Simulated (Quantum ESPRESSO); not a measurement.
# Angle-resolved view of monolayer P, part 4 of 5

How far below the vacuum do the levels of monolayer P lie, and where along the normal do they sit?

Quantum ESPRESSO 7.5; DFT, PBEsol, plane waves, ultrasoft GBRV pseudopotentials, scalar-relativistic.

So far: Set-up; Relaxing the atoms; Self-consistent run; Planar potential and vacuum level; Projected DOS and spectra.

## (5) Projected DOS and spectra (continued)

Sums over each group's atoms; left-over states aren't shared out by site. Site centres, by row:

```tsv
group	element	shell	occupied states	centre of occupied part (eV)	centre up to the window's top (eV)
layer 1	P	3s	3.258	-9.59	-7.941
layer 1	P	3p	6.572	-4.684	-1.953
layer 2	P	3s	3.258	-9.59	-7.941
layer 2	P	3p	6.572	-4.684	-1.953
```

Window up to 5.0 eV. Shell moments, by row:

```tsv
element	shell	occupied states an atom	centre of occupied part (eV)	rms width of occupied part (eV)	centre up to the window's top (eV)	rms width up to the window's top (eV)
P	3s	1.629	-9.59	4.068	-7.941	5.648
P	3p	3.286	-4.684	3.376	-1.953	4.578
```

Shapes are the site's partial DOS without matrix elements, which overweights lines from ligand s bands. Emission peaks, by row:

```tsv
line	energy (eV)	height (%)
P K-beta	-12.44	14.68
P K-beta	-9.29	24.42
P K-beta	-7.64	19.79
P K-beta	-5.04	83.33
P K-beta	-3.29	100
P K-beta	-1.64	96.54
P K-beta, E along x	-12.74	14.97
P K-beta, E along x	-9.19	26.62
P K-beta, E along x	-7.59	22.24
P K-beta, E along x	-5.04	83.28
P K-beta, E along x	-3.29	111.2
P K-beta, E along x	-1.69	97.66
P K-beta, E along y	-12.24	18.75
P K-beta, E along y	-9.69	28.69
P K-beta, E along y	-8.19	20.09
P K-beta, E along y	-5.14	92.84
P K-beta, E along y	-3.39	92.52
P K-beta, E along y	-2.09	62.99
P K-beta, E along z	-12.39	11.29
P K-beta, E along z	-9.19	22.37
P K-beta, E along z	-7.54	19.88
P K-beta, E along z	-4.99	74.69
P K-beta, E along z	-3.19	98.64
P K-beta, E along z	-1.44	149.5
P L2,3	-12.44	100
P L2,3	-9.29	99.58
P L2,3	-8.59	63.03
P L2,3	-7.64	42.39
P L2,3	-6.49	30.41
P L2,3	-4.44	41.33
P L2,3	-3.39	35.18
P L2,3	-1.59	43.83
```

The spectra weight each projected shell by its atomic cross section (Dirac–Hartree–Slater) and angular factor, for linear light with the analyser at 0° from the polarisation. Broadening, on top of any smearing of the DOS itself: a Gaussian of 0.1 eV and a Lorentzian of 0.1 eV plus 0.05 times the binding energy (full widths). Each atom is damped by exp[−depth/(λ cos θ)], θ = 60° from the normal, λ from the universal curve. Curves are cut 10 eV under the photon energy, above any shell that the free atom's threshold puts out of reach, or at the lower edge of the window: 11.2 eV at 21.2 eV, 15.6 eV at 60 eV, 15.6 eV at 150 eV, 15.6 eV at 1486.7 eV and 15.6 eV at 8047.8 eV. Dipole terms alone, which is rough above 3 keV; no background, satellites or final-state effects.

Share of each shell in the spectrum's area (%), by photon energy:

```tsv
shell	21.2 eV	60 eV	150 eV	1486.7 eV	8047.8 eV
P 3s	6.0	41.2	36.5	76.7	95.9
P 3p	94.0	58.8	63.5	23.3	4.1
```

Cross sections used, in Mb an electron:

```tsv
shell	21.2 eV	60 eV	150 eV	1486.7 eV	8047.8 eV
P 3s	0.075	0.18	0.054	7.5e-4	1.1e-5
P 3p	0.40	0.17	0.052	1.6e-4	4.8e-7
```

## (6) Bands by layer

The bands are solved at chosen points on the fixed potential, and their plane-wave coefficients give each state's share by layer.

bands.in

```
&control
  calculation = 'bands'
  prefix = 'pes'
  outdir = './tmp'
  pseudo_dir = './pp'
  verbosity = 'high'
/
&system
  ibrav = 0
  nat = 4
  ntyp = 1
  ecutwfc = 40.0
  ecutrho = 200.0
  occupations = 'smearing'
  nbnd = 18
  smearing = 'fd'
  degauss = 0.00147
/
&electrons
  conv_thr = 2.4e-08
  mixing_beta = 0.3
  electron_maxstep = 120
  mixing_mode = 'local-TF'
  diago_full_acc = .true.
/
ATOMIC_SPECIES
P 30.9738 p_pbesol_v1.5.uspp.F.UPF
CELL_PARAMETERS angstrom
 4.379300180 0.000000000 0.000000000
 0.000000000 3.316400230 0.000000000
 0.000000000 0.000000000 17.130766900
ATOMIC_POSITIONS crystal
P 0.418834220 0.000000000 0.561716790
P 0.081165780 0.500000000 0.561716790
P 0.918834220 0.500000000 0.438283210
P 0.581165780 0.000000000 0.438283210
K_POINTS crystal
48
 0.50000000 0.00000000 0.00000000 1
 0.45000000 0.00000000 0.00000000 1
 0.40000000 0.00000000 0.00000000 1
 0.35000000 0.00000000 0.00000000 1
 0.30000000 0.00000000 0.00000000 1
 0.25000000 0.00000000 0.00000000 1
 ! [... 40 more points ...]
 0.50000000 0.07142857 0.00000000 1
 0.50000000 0.03571429 0.00000000 1
```

Run with:

```
$ OMP_NUM_THREADS=1 mpirun -n 4 pw.x -nk 4 -in bands.in > bands.out
```

The program printed:

```text
[banner, memory and clock lines left out]
Program PWSCF v.7.5 starts

          URL

     Atomic positions and unit cell read from directory:
     ./tmp/pes.save/

     Message from routine setup:
     using ibrav=0 with symmetry is DISCOURAGED, use correct ibrav instead

     G-vector sticks info

     bravais-lattice index     =            0
     lattice parameter (alat)  =       8.2757  a.u.
     unit-cell volume          =    1678.9782 (a.u.)^3
     number of atoms/cell      =            4
     number of atomic types    =            1
     number of electrons       =        20.00
     number of Kohn-Sham states=           18
     kinetic-energy cutoff     =      40.0000  Ry
     charge density cutoff     =     200.0000  Ry
     Exchange-correlation= SLA  PW   PSX  PSC
                           (   1   4  10   8   0   0   0)

     celldm(1)=   8.275678  celldm(2)=   0.000000  celldm(3)=   0.000000
     celldm(4)=   0.000000  celldm(5)=   0.000000  celldm(6)=   0.000000

     crystal axes: (cart. coord. in units of alat)
               a(1) = (   1.000000   0.000000   0.000000 )
               a(2) = (   0.000000   0.757290   0.000000 )
               a(3) = (   0.000000   0.000000   3.911759 )

     reciprocal axes: (cart. coord. in units 2 pi/alat)
               b(1) = (  1.000000  0.000000  0.000000 )
               b(2) = (  0.000000  1.320498  0.000000 )
               b(3) = (  0.000000  0.000000  0.255639 )

     PseudoPot. # 1 for P  read from file:
     ./pp/p_pbesol_v1.5.uspp.F.UPF
     Pseudo is Ultrasoft + core correction, Zval =  5.0
     Generated by new atomic code, or converted to UPF format
     Using radial grid of  903 points,  6 beta functions with:
                l(1) =   0
                l(2) =   0
                l(3) =   1
                l(4) =   1
                l(5) =   2
                l(6) =   2
     Q(r) pseudized with  8 coefficients,  rinner =    1.300   1.300   1.300
                                                       1.300   1.300

     atomic species   valence    mass     pseudopotential
     P                 5.00    30.97380     P ( 1.00)

      8 Sym. Ops., with inversion, found ( 4 have fractional translation)

                                    s                        frac. trans.

      isym =  1     identity

 cryst.   s( 1) = (     1          0          0      )
                  (     0          1          0      )
                  (     0          0          1      )

 cart.    s( 1) = (  1.0000000  0.0000000  0.0000000 )
                  (  0.0000000  1.0000000  0.0000000 )
                  (  0.0000000  0.0000000  1.0000000 )

      isym =  2     180 deg rotation - cart. axis [0,0,1]

 cryst.   s( 2) = (    -1          0          0      )    f =(  0.5000000 )
                  (     0         -1          0      )       (  0.5000000 )
                  (     0          0          1      )       (  0.0000000 )

 cart.    s( 2) = ( -1.0000000  0.0000000  0.0000000 )    f =(  0.5000000 )
                  (  0.0000000 -1.0000000  0.0000000 )       (  0.3786450 )
                  (  0.0000000  0.0000000  1.0000000 )       (  0.0000000 )

      isym =  3     180 deg rotation - cart. axis [0,1,0]

 cryst.   s( 3) = (    -1          0          0      )
                  (     0          1          0      )
                  (     0          0         -1      )

 cart.    s( 3) = ( -1.0000000  0.0000000  0.0000000 )
                  (  0.0000000  1.0000000  0.0000000 )
                  (  0.0000000  0.0000000 -1.0000000 )

      isym =  4     180 deg rotation - cart. axis [1,0,0]

 cryst.   s( 4) = (     1          0          0      )    f =( -0.5000000 )
                  (     0         -1          0      )       (  0.5000000 )
                  (     0          0         -1      )       (  0.0000000 )

 cart.    s( 4) = (  1.0000000  0.0000000  0.0000000 )    f =( -0.5000000 )
                  (  0.0000000 -1.0000000  0.0000000 )       (  0.3786450 )
                  (  0.0000000  0.0000000 -1.0000000 )       (  0.0000000 )

      isym =  5     inversion

 cryst.   s( 5) = (    -1          0          0      )
                  (     0         -1          0      )
                  (     0          0         -1      )

 cart.    s( 5) = ( -1.0000000  0.0000000  0.0000000 )
                  (  0.0000000 -1.0000000  0.0000000 )
                  (  0.0000000  0.0000000 -1.0000000 )

      isym =  6     inv. 180 deg rotation - cart. axis [0,0,1]

 cryst.   s( 6) = (     1          0          0      )    f =( -0.5000000 )
                  (     0          1          0      )       ( -0.5000000 )
                  (     0          0         -1      )       (  0.0000000 )

 cart.    s( 6) = (  1.0000000  0.0000000  0.0000000 )    f =( -0.5000000 )
                  (  0.0000000  1.0000000  0.0000000 )       ( -0.3786450 )
                  (  0.0000000  0.0000000 -1.0000000 )       (  0.0000000 )

      isym =  7     inv. 180 deg rotation - cart. axis [0,1,0]

 cryst.   s( 7) = (     1          0          0      )
                  (     0         -1          0      )
                  (     0          0          1      )

 cart.    s( 7) = (  1.0000000  0.0000000  0.0000000 )
                  (  0.0000000 -1.0000000  0.0000000 )
                  (  0.0000000  0.0000000  1.0000000 )

[...]
Crystallographic axes

     site n.     atom                  positions (cryst. coord.)
         1        P      tau(   1) = (  0.4188342  0.0000000  0.5617168  )
         2        P      tau(   2) = (  0.0811658  0.5000000  0.5617168  )
         3        P      tau(   3) = (  0.9188342  0.5000000  0.4382832  )
         4        P      tau(   4) = (  0.5811658  0.0000000  0.4382832  )

     number of k points=    48  Fermi-Dirac smearing, width (Ry)=  0.0015
                       cart. coord. in units 2pi/alat
        k(    1) = (   0.5000000   0.0000000   0.0000000), wk =   0.0416667
        k(    2) = (   0.4500000   0.0000000   0.0000000), wk =   0.0416667
        k(    3) = (   0.4000000   0.0000000   0.0000000), wk =   0.0416667
        k(    4) = (   0.3500000   0.0000000   0.0000000), wk =   0.0416667
        k(    5) = (   0.3000000   0.0000000   0.0000000), wk =   0.0416667
        k(    6) = (   0.2500000   0.0000000   0.0000000), wk =   0.0416667
        k(    7) = (   0.2000000   0.0000000   0.0000000), wk =   0.0416667
        k(    8) = (   0.1500000   0.0000000   0.0000000), wk =   0.0416667
        k(    9) = (   0.1000000   0.0000000   0.0000000), wk =   0.0416667
        k(   10) = (   0.0500000   0.0000000   0.0000000), wk =   0.0416667
[...]
cryst. coord.
[...]
k(   44) = (   0.5000000   0.1785714   0.0000000), wk =   0.0416667
        k(   45) = (   0.5000000   0.1428571   0.0000000), wk =   0.0416667
        k(   46) = (   0.5000000   0.1071429   0.0000000), wk =   0.0416667
        k(   47) = (   0.5000000   0.0714286   0.0000000), wk =   0.0416667
        k(   48) = (   0.5000000   0.0357143   0.0000000), wk =   0.0416667

     Dense  grid:    80165 G-vectors     FFT dimensions: (  40,  30, 150)

     Smooth grid:    57403 G-vectors     FFT dimensions: (  36,  30, 135)

     Dynamical RAM for                 wfc:       1.97 MB

     Dynamical RAM for     wfc (w. buffer):       1.97 MB

     Dynamical RAM for           str. fact:       1.22 MB

     Dynamical RAM for           local pot:       0.00 MB

     Dynamical RAM for          nlocal pot:       7.88 MB

     Dynamical RAM for                qrad:       1.14 MB

     Dynamical RAM for          rho,v,vnew:       7.79 MB

     Dynamical RAM for           G-vectors:       5.03 MB

     Dynamical RAM for          h,s,v(r/c):       0.06 MB

     Dynamical RAM for          <psi|beta>:       0.02 MB

     Dynamical RAM for                 psi:       3.94 MB

     Dynamical RAM for                hpsi:       3.94 MB

     Dynamical RAM for                spsi:       3.94 MB

     Dynamical RAM for      wfcinit/wfcrot:       3.95 MB

     Dynamical RAM for           addusdens:      59.02 MB

     The potential is recalculated from file :
     ./tmp/pes.save/charge-density

     negative rho (up, down):  2.856E-04 0.000E+00
     Starting wfcs are   16 randomized atomic wfcs +    2 random wfcs

     Band Structure Calculation
     Davidson diagonalization with overlap

     Computing kpt #:     1  of    12 on this pool

     Computing kpt #:     2  of    12 on this pool
     c_bands:  1 eigenvalues not converged

     Computing kpt #:     3  of    12 on this pool

     Computing kpt #:     4  of    12 on this pool

     Computing kpt #:     5  of    12 on this pool

     Computing kpt #:     6  of    12 on this pool

     Computing kpt #:     7  of    12 on this pool

     Computing kpt #:     8  of    12 on this pool

     Computing kpt #:     9  of    12 on this pool

     Computing kpt #:    10  of    12 on this pool

     Computing kpt #:    11  of    12 on this pool

     Computing kpt #:    12  of    12 on this pool

     ethr =  1.20E-10,  avg # of iterations = 82.2

     End of band structure calculation

          k = 0.5000 0.0000 0.0000 (  7176 PWs)   bands (ev):

   -15.2308 -15.2308  -9.9010  -9.9010  -4.4034  -4.4034  -3.9568  -3.9568
    -2.2847  -2.2847   0.6926   0.6926   2.0472   2.0472   2.3682   2.3682
     4.9353   4.9353

          k = 0.4500 0.0000 0.0000 (  7174 PWs)   bands (ev):

   -15.4524 -15.0021 -10.1301  -9.6324  -4.6691  -4.1192  -4.1083  -3.8071
    -2.7158  -1.8969   0.6252   0.6954   1.8899   2.0852   2.2524   2.6294
     4.6174   5.2389

          k = 0.4000 0.0000 0.0000 (  7156 PWs)   bands (ev):

   -15.6612 -14.7732 -10.3139  -9.3300  -4.9105  -4.2564  -3.8387  -3.6644
    -3.1489  -1.5947   0.5220   0.6408   1.7727   1.7838   2.5012   2.8848
     4.3164   4.9175

          k = 0.3500 0.0000 0.0000 (  7156 PWs)   bands (ev):

   -15.8529 -14.5526 -10.4471  -9.0005  -5.1243  -4.3967  -3.8060  -3.5340
    -3.3288  -1.4454   0.4575   0.5504   1.4384   1.7301   2.7886   3.1453
     4.0434   4.5853

          k = 0.3000 0.0000 0.0000 (  7167 PWs)   bands (ev):

   -16.0243 -14.3495 -10.5255  -8.6514  -5.3079  -4.5251  -4.2127  -3.4200
    -3.0548  -1.5081   0.4455   0.5077   1.0971   1.7275   3.1087   3.4116
     3.8055   4.2769

          k = 0.2500 0.0000 0.0000 (  7195 PWs)   bands (ev):

[...]
3.7229   3.9924

          k = 0.2000 0.0000 0.0000 (  7203 PWs)   bands (ev):

[...]
3.8159   3.9914

          k = 0.1500 0.0000 0.0000 (  7203 PWs)   bands (ev):

[...]
4.1787   4.2126

          k = 0.1000 0.0000 0.0000 (  7201 PWs)   bands (ev):

[...]
4.2164   4.5172

          k = 0.0500 0.0000 0.0000 (  7205 PWs)   bands (ev):

[...]
k = 0.5000 0.2358 0.0000 (  7176 PWs)   bands (ev):

[...]
5.1034   5.1034

          k = 0.5000 0.1886 0.0000 (  7168 PWs)   bands (ev):

[...]
5.2020   5.2020

          k = 0.5000 0.1415 0.0000 (  7180 PWs)   bands (ev):

[...]
-2.0914  -2.0914   1.2005   1.2005   1.9840   1.9840   2.6997   2.6997
     5.0963   5.0963

          k = 0.5000 0.0943 0.0000 (  7164 PWs)   bands (ev):

   -15.1731 -15.1731  -9.8703  -9.8703  -4.5339  -4.5339  -4.3631  -4.3631
    -2.1138  -2.1138   0.9639   0.9639   1.9591   1.9591   2.5269   2.5269
     5.0085   5.0085

          k = 0.5000 0.0472 0.0000 (  7166 PWs)   bands (ev):

   -15.2164 -15.2164  -9.8931  -9.8931  -4.3956  -4.3956  -4.1236  -4.1236
    -2.2174  -2.2174   0.7656   0.7656   2.0110   2.0110   2.4152   2.4152
     4.9539   4.9539

     XML data file, pseudopotentials, collected wavefunctions

                                        0.00s GPU  (    1137 calls)
```

The job ended after 41 s (4 MPI ranks of Intel Xeon Platinum 8375C at 2.90GHz (Ice Lake), shared host; 2.7 min of CPU time).

(Continued in part 5 of 5.)

[Logs are printed without paths, hosts, clocks, repeated set-up lines and the standing remarks that a program may print on its own settings, such as how far it seeks lower states.]

[Hosts, paths, dates, database ids (printed as entryN), source tags and the programs' standing remarks are cut or masked in the printed files.]

[Maps of the electrostatic potential energy from the unnamed code leave out the sawtooth potential of an applied field or a dipole correction, so their vacuum need not be flat; work functions include it.]
